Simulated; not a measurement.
# C_Mg in MgF2 (P4_2/mnm): charge-transition levels and formation energies

Wanted: the transition levels of a substitutional impurity in MgF2 (P4_2/mnm), from a cell of 72 host atoms with 1 Mg taken out and 1 C put in.

Main program and level: unnamed code; place-levels on PBEsol runs: charge-transition levels and formation energies with image-charge correction and potential alignment at the atomic sites; PAW set soft_1.

## (1) Set-up

The cell holds 72 atoms: 23 Mg, 48 F and 1 C. Its edges and angles: a = 9.279 Å, b = 9.279 Å, c = 9.191 Å, α = 90.0°, β = 90.0°, γ = 90.0°. It derives from MgF2 (space group P4_2/mnm). Nearest the centre at fractional (0.500, 0.500, 0.667): C68 at 0.00 Å, F15 at 1.99 Å, F71 at 1.99 Å, F28 at 2.00 Å, F54 at 2.00 Å, F34 at 2.00 Å, F48 at 2.00 Å, Mg62 at 3.06 Å.

Known beforehand: the electronic dielectric constant, (2.03, 2.03, 2.06), and the static one, (5.73, 5.73, 4.84), from a response run on this crystal (DFPT, PBEsol) at that run's own cell.

The cell's shortest repeat is 9.2 Å.

## (2) Charge states

A transition level is the Fermi level at which two charge states cost the same, so each charge needs its own total energy, at its own relaxed structure.

Random displacements of about 0.05 Å break the site symmetry at the start, so that the relaxation can reach a distorted minimum if there is one. Forces are taken at one point at (¼, ¼, ¼). The cell holds 1 electron more than the neutral one, with a uniform background that keeps it neutral on the whole. The electron count is odd, so at least one spin is unpaired; this run locks the moment at 1 μB.

The sampling was tested on the host first: at the k-points planned (1x1x1 shifted 0.25 0.25 0.25) its energy lies 0.000 eV an atom from the dense-mesh value, under the bound of 0.02 eV set for this test; that bounds the host's error, not the defect's.

One state's input; the others differ in charge, spin, start and seed, and in occupations where the table says so.

qm1_M1.relax/input.yaml reads:

```yaml
crystal:
  lattice:
    - [9.27873723, 0.0, 0.0]
    - [0.0, 9.27873723, 0.0]
    - [0.0, 0.0, 9.19092355]
  atoms:
    - { symbol: Mg, position: [0.25, 0.25, 0.16666667] }
    - { symbol: Mg, position: [0.0, 0.0, 0.0] }
[... 4 atom lines left out ...]
    - { symbol: Mg, position: [0.25, 0.25, 0.5] }
[... 5 atom lines left out ...]
    - { symbol: Mg, position: [0.25, 0.25, 0.83333333] }
[... 1 atom line left out ...]
    - { symbol: F, position: [0.34826869, 0.34826869, 0.66666667] }
[... 9 atom lines left out ...]
    - { symbol: Mg, position: [0.25, 0.75, 0.5] }
[... 2 atom lines left out ...]
    - { symbol: F, position: [0.40173131, 0.59826869, 0.5] }
[... 4 atom lines left out ...]
    - { symbol: F, position: [0.34826869, 0.84826869, 0.66666667] }
    - { symbol: F, position: [0.40173131, 0.59826869, 0.83333333] }
    - { symbol: F, position: [0.15173131, 0.65173131, 0.66666667] }
[... 7 atom lines left out ...]
    - { symbol: Mg, position: [0.75, 0.25, 0.5] }
[... 4 atom lines left out ...]
    - { symbol: F, position: [0.59826869, 0.40173131, 0.5] }
    - { symbol: Mg, position: [0.75, 0.25, 0.83333333] }
[... 1 atom line left out ...]
    - { symbol: F, position: [0.84826869, 0.34826869, 0.66666667] }
[... 1 atom line left out ...]
    - { symbol: F, position: [0.65173131, 0.15173131, 0.66666667] }
    - { symbol: F, position: [0.59826869, 0.40173131, 0.83333333] }
[... 1 atom line left out ...]
    - { symbol: Mg, position: [0.5, 0.5, 0.0] }
[... 4 atom lines left out ...]
    - { symbol: Mg, position: [0.75, 0.75, 0.5] }
    - { symbol: Mg, position: [0.5, 0.5, 0.33333333] }
[... 4 atom lines left out ...]
    - { symbol: Mg, position: [0.75, 0.75, 0.83333333] }
    - { symbol: C, position: [0.5, 0.5, 0.66666667] }
[... 2 atom lines left out ...]
    - { symbol: F, position: [0.65173131, 0.65173131, 0.66666667] }
    - { symbol: F, position: [0.59826869, 0.90173131, 0.83333333] }
  host:
    repeats: [2, 2, 3]
    atoms:
      - { symbol: Mg, position: [0.5, 0.5, 0.5] }
      - { symbol: Mg, position: [0.0, 0.0, 0.0] }
      - { symbol: F, position: [0.69653738, 0.69653738, 0.0] }
      - { symbol: F, position: [0.80346262, 0.19653738, 0.5] }
      - { symbol: F, position: [0.30346262, 0.30346262, 0.0] }
      - { symbol: F, position: [0.19653738, 0.80346262, 0.5] }
total_charge: -1
basis:
  ecutwfc: 420
  xc_grid: 2
hamiltonian:
  xc: pbesol
  pseudopotentials: { kind: paw, paw: { folder: soft_1 }, xc_functional: pbe }
kpoints:
  mp_grid: { grid: [1, 1, 1], shift: [0.25, 0.25, 0.25] }
magnetization:
  spin_polarized: true
  initial_magnetization: 1
  spin_locking: { lock_magnetization: hard }
scf:
  occupations: { method: fixed }
  max_iter: 100
output:
  forces: true
  charged_corrections:
    epsilon: [2.03, 2.03, 2.06]
    static_epsilon: [5.73, 5.73, 4.84]
    defect_position: [0.5, 0.5, 0.666667]
relax:
  f_tol: 0.02
  max_steps: 80
  random_displacement: { amplitude: 0.05, seed: 8406 }
checkpoint:
  write: "../qm1_M1.relax.run"
  compress: false
  write_wavefunctions: true
  write_every: 100000
```

Launch:

```bash
$ dft run input.yaml --threads 4 --pin off --max-ram 15073MiB --backend cpu --events-out ev --progress --plain --runs-dir out
```

Defect states can disperse in a cell of this size, so the energy is taken again at a 2×2×2 shifted mesh, on the relaxed structure.

The run of this state that the levels use, under PBEsol:

qm1_M1.point/input.yaml reads:

```yaml
crystal:
  checkpoint: "../qm1_M1.relax.run"
  host: checkpoint
total_charge: -1
basis:
  ecutwfc: 420
  xc_grid: 2
hamiltonian:
  xc: pbesol
  pseudopotentials: { kind: paw, paw: { folder: soft_1 }, xc_functional: pbe }
kpoints:
  mp_grid: { grid: [2, 2, 2], shift: [0.5, 0.5, 0.5] }
magnetization:
  spin_polarized: true
  initial_magnetization: 1
  spin_locking: { lock_magnetization: hard }
scf:
  occupations: { method: fermi_dirac, width: 0.01 }
  max_iter: 100
output:
  forces: true
  eigenvalues: true
  charged_corrections:
    epsilon: [2.03, 2.03, 2.06]
    static_epsilon: [5.73, 5.73, 4.84]
    defect_position: [0.5, 0.5, 0.666667]
  eigenstates: { localisation: true }
  populations: true
  efg: {}
  band_densities: [{ bands: [v1, v1] }, { bands: [c1, c1] }]
  write_density: true
  write_potential: true
  volumetric_format: npy
checkpoint:
  read: "../qm1_M1.relax.run"
  write: "../qm1_M1.point.run"
  compress: false
  write_wavefunctions: false
  write_every: 100000
```

Relaxations under PBEsol at one point at (¼, ¼, ¼); times on 4 threads of Arm Neoverse V1, shared host:

| charge | moment (μB) | occupations | outcome | steps | largest displacement against the far atoms (Å) | time |
| --- | --- | --- | --- | --- | --- | --- |
| −1 | 1 | fixed | converged | 17 | 0.76 | 8.3 min |
| 0 | 0 | fixed | converged | 14 | 0.46 | 3.1 min |
| +1 | 1 | fixed | converged | 14 | 0.52 | 7.4 min |
| +2 | 0 | fixed | not converged | - | - | 79 s |
| +2 | 0 | fermi-dirac | converged | 18 | 0.93 | 4.6 min |
| +2 | 2 | fixed | converged | 13 | 0.58 | 9.3 min |

Single points under PBEsol at a 2×2×2 shifted mesh; times on 4 threads of Arm Neoverse V1, shared host:

| charge | moment (μB) | occupations | outcome | time |
| --- | --- | --- | --- | --- |
| −1 | 1 | fermi-dirac | converged | 3.1 min |
| 0 | 0 | fermi-dirac | converged | 86 s |
| +1 | 1 | fermi-dirac | converged | 2.9 min |
| +2 | 0 | fermi-dirac | converged | 85 s |
| +2 | 2 | fermi-dirac | converged | 4.1 min |

Distances (Å) from C68 to the nearest atoms after relaxation with PBEsol:

| charge | moment (μB) | 1. | 2. | 3. | 4. | 5. | 6. |
| --- | --- | --- | --- | --- | --- | --- | --- |
| −1 | 1 | F 1.60 | F 1.65 | F 2.47 | F 2.58 | F 2.66 | F 2.77 |
| 0 | 0 | F 1.45 | F 1.45 | F 1.90 | F 2.39 | F 2.50 | F 2.57 |
| +1 | 1 | F 1.35 | F 1.35 | F 1.35 | F 2.40 | F 2.40 | F 2.41 |
| +2 | 0 | F 1.30 | F 1.30 | F 1.35 | F 1.37 | F 2.66 | F 2.66 |
| +2 | 2 | F 1.34 | F 1.35 | F 1.35 | F 2.43 | F 2.46 | F 2.46 |

## (3) Placing the levels, PBEsol

A charged cell interacts with its images and the background, and its potential has another zero than the host's. place-levels removes the first by a point-charge model, screened by the static dielectric constant since the ions have relaxed around the charge, and the second by comparing potentials at atoms far from the defect.

The host is a run of the defect-free crystal in the same cutoffs, grids and k-points, so that basis and sampling errors cancel in part in the differences. Its band edges come from a run of the primitive cell that searches the zone for them. The host is run in a cell of 18 atoms on a matching mesh. Chemical potentials are energies per atom of Mg (hcp) and C (diamond), run with the same functional and cutoff. Carbon is taken as diamond, which semilocal functionals can put about 0.1 eV an atom over graphite.

levels.point.yaml reads:

```yaml
host:
  run: host.point.run
  levels_from: { run: edges.point.run }
states: [qm1_M1.point.run, q0.point.run, qp1_M1.point.run, qp2.point.run, qp2_M2.point.run]
geometry_from:
  qm1_M1.point.run: qm1_M1.relax.run
  q0.point.run: q0.relax.run
  qp1_M1.point.run: qp1_M1.relax.run
  qp2.point.run: qp2.relax_smeared.run
  qp2_M2.point.run: qp2_M2.relax.run
  host.point.run: host.relax.run
chemical_potentials:
  Mg:
    energy: -1912.054729
    dataset: "<sha256 of the dataset>"
  C:
    energy: -246.668769
    dataset: "<sha256 of the dataset>"
epsilon: [2.03, 2.03, 2.06]
static_epsilon: [5.73, 5.73, 4.84]
vertical:
  - { from: qm1_M1.point.run, to: qm1_M1.point_neutral.run }
  - { from: qp1_M1.point.run, to: qp1_M1.point_neutral.run }
  - { from: qp2.point.run, to: qp2.point_neutral.run }
  - { from: qp2_M2.point.run, to: qp2_M2.point_neutral.run }
```

Launch:

```bash
$ dft place-levels levels.point.yaml -- --threads 4 --pin off --max-ram 15073MiB
```

Numbers of over 12 decimals in the logs are rounded to 6 here.

The program printed:

```text
[... repeated set-up lines and file paths are left out, and long positions are rounded to six places ...]
(+2/+1) 2.786 eV above the valence edge, 4.101 eV under the conduction edge
(+1/0) 3.153 eV above the valence edge, 3.734 eV under the conduction edge
(0/-1) 5.052 eV above the valence edge, 1.835 eV under the conduction edge
formation energy of charge +2: +6.228 eV with the Fermi level at the valence edge
formation energy of charge +1: +9.014 eV with the Fermi level at the valence edge
formation energy of charge 0: +12.168 eV with the Fermi level at the valence edge
formation energy of charge -1: +17.220 eV with the Fermi level at the valence edge
vertical -1 to 0: no energy, since no alignment is typed
  the change from vertical[0].from (qm1_M1.point.run) to vertical[0].to (qm1_M1.point_neutral.run): by its potential at epsilon [2.03, 2.03, 2.06] it stands at 0.484 0.582 0.692, with an rms radius of about 1.7 Å (0.9 0.9 1.0 Å across the planes of the cell's [...]
vertical +1 to 0: no energy, since no alignment is typed
  the change from vertical[1].from (qp1_M1.point.run) to vertical[1].to (qp1_M1.point_neutral.run): by its potential at epsilon [2.03, 2.03, 2.06] it stands at 0.498 0.540 0.667, with an rms radius of about 2.0 Å (1.1 1.2 1.1 Å across the planes of the cell's [...]
vertical +2 to 0: no energy, since no alignment is typed
  the change from vertical[2].from (qp2.point.run) to vertical[2].to (qp2.point_neutral.run): by its potential at epsilon [2.03, 2.03, 2.06] it stands at 0.414 0.493 0.472, with an rms radius of about 4.8 Å (2.5 2.7 3.1 Å across the planes of the cell's [...]
vertical +2 to 0: no energy, since no alignment is typed
[...]
of states[2] (qp1_M1.point.run): its alignment with the host at atomic sites is doubtful: the mean over the far sites moves by +0.1003 eV from their farther parts to their nearer, more than 0.05 eV. [...]
  of states[1] (q0.point.run): its alignment with the host at atomic sites is doubtful: the mean over the far sites moves by +0.0793 eV from their farther parts to their nearer, more than 0.05 eV. [...]
  of states[0] (qm1_M1.point.run): its alignment with the host at atomic sites is doubtful: the mean over the far sites moves by +0.0514 eV from their farther parts to their nearer, more than 0.05 eV. [...]
  of states[4] (qp2_M2.point.run): it parts from the run at its places by a charge that spreads by about 1.7 Å along one vector (1.6 Å or more is wide), by the spins about the atoms, where the cell does not tell a trapped carrier from a band state. [...]
  of vertical[0].from (qm1_M1.point.run): its displacements don't fall off away from the defect: farther atoms stand 0.032 Å off the host's places. [...]
  of vertical[0].to (qm1_M1.point_neutral.run): its displacements don't fall off away from the defect: farther atoms stand 0.032 Å off the host's places. [...]
  of vertical[1].from (qp1_M1.point.run): its displacements don't fall off away from the defect: farther atoms stand 0.068 Å off the host's places. [...]
  of vertical[1].to (qp1_M1.point_neutral.run): its displacements don't fall off away from the defect: farther atoms stand 0.068 Å off the host's places. [...]
  of vertical[2].from (qp2.point.run): its displacements don't fall off away from the defect: farther atoms stand 0.063 Å off the host's places. [...]
  of vertical[2].to (qp2.point_neutral.run): its displacements don't fall off away from the defect: farther atoms stand 0.063 Å off the host's places. [...]
  of vertical[3].from (qp2_M2.point.run): its displacements don't fall off away from the defect: farther atoms stand 0.032 Å off the host's places. [...]
  of vertical[3].to (qp2_M2.point_neutral.run): its displacements don't fall off away from the defect: farther atoms stand 0.032 Å off the host's places. [...]
```

Wall time 0.66 s (4 threads of Arm Neoverse V1, shared host).

Levels between the charges placed, in eV above the valence top:

|  | gap (eV) | (+2/+1) | (+1/0) | (0/−1) |
| --- | --- | --- | --- | --- |
| PBEsol | 6.89 | 2.79 | 3.15 | 5.05 |

Corrections by state:

| charge | moment (μB) | image terms and alignment (eV) | band filling (eV) | ε used | over the lowest of its charge, as the program ranks them, band filling apart (eV) |
| --- | --- | --- | --- | --- | --- |
| +2 | 0.0 | 1.211 | - | principal values (4.84, 5.73, 5.73) | 0.000 |
| +1 | 1.0 | 0.237 | - | principal values (4.84, 5.73, 5.73) | 0.000 |
| 0 | 0.0 | 0.098 | - | - | 0.000 |
| −1 | 1.0 | 0.523 | - | principal values (4.84, 5.73, 5.73) | 0.000 |
| +2 | 2.0 | 1.045 | - | principal values (4.84, 5.73, 5.73) | 3.671 |

The charged structures listed were also run neutral, and place-levels reads from each pair, by the potential or the spins, how wide the charge is by which they differ; that can be the carrier of either run.

| charge | rms radius (Å) | spread where it is widest against the cell (Å) | wide from (Å) | reading |
| --- | --- | --- | --- | --- |
| +2 | 4.8 | 3.11 | 1.59 | wide |
| +1 | 2.0 | 1.23 | 1.61 | narrow |
| −1 | 1.7 | 1.03 | 1.59 | narrow |

The neutral runs of these pairs need not share the spin of the lowest neutral state, and very wide values only mean spread over the cell.

From the program's caveats on the states, each cut to its opening words:

- charge +2: it parts from the run at its places by a charge that spreads by about 3.1 Å along one vector (1.6 Å or more is wide), by its potential at epsilon [2.03, 2.03, [...]
- charge +2: its alignment with the host at atomic sites is doubtful: the mean over the far sites moves by +0.1396 eV from their farther parts to their nearer, more than [...]
- charge +2: the far atoms show a dipole or second moment of the defect's charge, for which the correction takes or leaves out 0.158 eV: further moments aren't read, and [...]
- charge +2: its displacements don't fall off away from the defect: farther atoms stand 0.063 Å off the host's places
- charge +1 (1 μB): its alignment with the host at atomic sites is doubtful: the mean over the far sites moves by +0.1003 eV from their farther parts to their nearer, more than [...]
- charge +1 (1 μB): the far atoms show a dipole or second moment of the defect's charge, for which the correction takes or leaves out 0.242 eV: further moments aren't read, and [...]
- charge +1 (1 μB): its displacements don't fall off away from the defect: farther atoms stand 0.068 Å off the host's places
- charge +1 (1 μB), −1 (1 μB): flagged: stability check not made
- charge 0: its alignment with the host at atomic sites is doubtful: the mean over the far sites moves by +0.0793 eV from their farther parts to their nearer, more than [...]
- charge 0: the far atoms show a dipole or second moment of the defect's charge, for which the correction takes or leaves out 0.098 eV: further moments aren't read, and [...]
- charge 0: its displacements don't fall off away from the defect: farther atoms stand 0.039 Å off the host's places
- charge −1 (1 μB): its alignment with the host at atomic sites is doubtful: the mean over the far sites moves by +0.0514 eV from their farther parts to their nearer, more than [...]
- charge −1 (1 μB), +2 (2 μB): its displacements don't fall off away from the defect: farther atoms stand 0.032 Å off the host's places
- charge +2 (2 μB): it parts from the run at its places by a charge that spreads by about 1.7 Å along one vector (1.6 Å or more is wide), by the spins about the atoms, where the [...]

The host's formation energy from the elements is -3.531 eV per atom; it sets how far the chemical potentials can move.

Limit set by the element alone; other compounds of these elements are not counted. Chemical potentials from the elements' reference states: F 0.00 eV, Mg -10.59 eV, C 0.00 eV. Formation energy by charge state (F-rich; gap 6.89 eV):

| charge | at valence top (eV) | at conduction bottom (eV) | correction included (eV) |
| --- | --- | --- | --- |
| +2 | -4.36 | 9.41 | 1.21 |
| +1 | -1.58 | 5.31 | 0.24 |
| 0 | 1.57 | 1.57 | 0.10 |
| −1 | 6.63 | -0.26 | 0.52 |

| Fermi level (eV) | lowest formation energy (eV) |
| --- | --- |
| 0.00 | -4.36 |
| 0.63 | -3.11 |
| 1.25 | -1.86 |
| 1.88 | -0.61 |
| 2.50 | 0.64 |
| 3.13 | 1.55 |
| 3.76 | 1.57 |
| 4.38 | 1.57 |
| 5.01 | 1.57 |
| 5.64 | 0.99 |
| 6.26 | 0.37 |
| 6.89 | -0.26 |

Limit set by the element alone; other compounds of these elements are not counted. Chemical potentials from the elements' reference states: Mg 0.00 eV, F -5.30 eV, C 0.00 eV. Formation energies (Mg-rich), with the Fermi level at the valence top and at the conduction bottom (gap 6.89 eV):

| charge | at valence top (eV) | at conduction bottom (eV) | correction included (eV) |
| --- | --- | --- | --- |
| +2 | 6.23 | 20.00 | 1.21 |
| +1 | 9.01 | 15.90 | 0.24 |
| 0 | 12.17 | 12.17 | 0.10 |
| −1 | 17.22 | 10.33 | 0.52 |

Fermi level (eV), lowest formation energy (eV) and a bar from the least value:
```
     0.00       6.23 
     0.63       7.48 ######
     1.25       8.73 #############
     1.88       9.98 ###################
     2.50      11.23 #########################
     3.13      12.14 ##############################
     3.76      12.17 ##############################
     4.38      12.17 ##############################
     5.01      12.17 ##############################
     5.64      11.58 ###########################
     6.26      10.96 ########################
     6.89      10.33 #####################
```

## (4) Outcome

* gap of the host: 6.89 eV (PBEsol)
* level (plus 2/plus 1): 2.79 eV above the valence top
* level (plus 1/0): 3.15 eV above the valence top
* level (0/minus 1): 5.05 eV above the valence top
* lowest of the charges placed, just above the valence top (0.02 eV): +2
* lowest of the charges placed, just below the conduction bottom (0.02 eV): −1
* lowest formation energy at mid-gap of the charges run, F-rich: 1.57 eV
* lowest formation energy at mid-gap of the charges run, Mg-rich: 12.17 eV

**Reading.** Of the charges placed (−1, 0, +1 and +2), the lowest changes at 2.79 eV (+2/+1), 3.15 eV (+1/0) and 5.05 eV (0/−1) above the valence top, in a gap of 6.89 eV. Charges above +2 and below −1 were not placed, so these runs say nothing of levels that involve them. States placed: +2 at 0 μB and 2 μB; +1 at 1 μB; 0 at 0 μB; −1 at 1 μB. Other spin states or structures, where not listed, weren't placed. C is taken at its element; compounds, which aren't counted here, bound the chemical potentials and would shift these formation energies. The program doubts the alignment of potentials for at least one state, a sign that the cell is small. Limits: PBEsol makes the gap too small and tends to spread out bound carriers; where a gas molecule sets a chemical potential or the host's formation energy, its binding is uncorrected.

[Logs are printed without paths, hosts, clocks, repeated set-up lines and the standing remarks that a program may print on its own settings, such as how far it seeks lower states.]

[Hosts, paths, dates, database ids (printed as entryN), source tags and the programs' standing remarks are cut or masked in the printed files.]

[Where a table of states has a column of steps, it counts the stored structures, which are thinned; the runs took as many ionic steps or more.]

[A defect's name tells the site on which it was built; relaxed atoms can leave that site.]

[For some hosts the program warned that the k-mesh of the response run may be too coarse for force constants and the static dielectric constant; such warnings are not shown here.]
